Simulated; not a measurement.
Records of electronic-structure calculations.

```xyz
4
Lattice="4.615 0.000 0.000 0.000 2.955 0.000 0.000 0.000 4.948" Properties=species:S:1:pos:R:3 pbc="T T T" subject="Effective band structure of TiAu" method="DFT, LDA, plane-wave PAW, default files, scalar-relativistic" program="unnamed code" settings="cutoff 420 eV, 8×12×8 k-mesh, Fermi-Dirac occupations, smearing width 0.05 eV, photon energies (21.2, 40.8, 1486.7, 5414.7, 8047.8) eV, gaussian fwhm 0.15 eV, lorentzian fwhm at zero 0.05 eV, lorentzian slope 0.08 eV per eV, sample temperature 20 K, light unpolarised, analyser angle 54.7 deg from the beam (unpolarised) or the polarisation (linear), emission gaussian fwhm 0.3 eV, DOS k mesh 10×16×10, DOS method tetrahedron, spectral half width 0.1 eV, supercell matrix ([0, 0, -1], [-1, -1, 0], [-1, 1, 0]), paw" cost="1 run, 21 s in all on 4 threads of Intel Xeon Platinum 8375C at 2.90GHz (Ice Lake), shared host (the runs of this entry)" notes="Spin–orbit coupling is left out, which matters for the heavy atoms here." least_gap_of_the_main_run_on_its_meshes_and_path="under 0.05 eV or none" weight_of_the_stored_levels_near_the_edges_6_ev_each_way_at_most_held_by_levels_of_under_half_a_state="27 %, in 6.2 levels a point" strongest_listed_peak_within_13_ev_of_the_zero_at_1486p7_ev="4.5 eV binding, mostly Au 5d" strongest_listed_peak_within_13_ev_of_the_zero_at_21p2_ev="4.5 eV binding, mostly Au 5d" au_5d_centre_of_the_filled_part="-4.85 eV (9.5 states an atom)"
Au    3.461    1.478    3.344
Au    1.154    1.478    1.604
Ti    3.461    0.000    0.890
Ti    1.154    0.000    4.058
```

[Logs are printed without paths, hosts, clocks, repeated set-up lines and the standing remarks that a program may print on its own settings, such as how far it seeks lower states.]

[Hosts, paths, dates, database ids (printed as entryN), source tags and the programs' standing remarks are cut or masked in the printed files.]

[Maps of the electrostatic potential energy from the program leave out the sawtooth potential of an applied field or a dipole correction, so their vacuum need not be flat; work functions include it.]
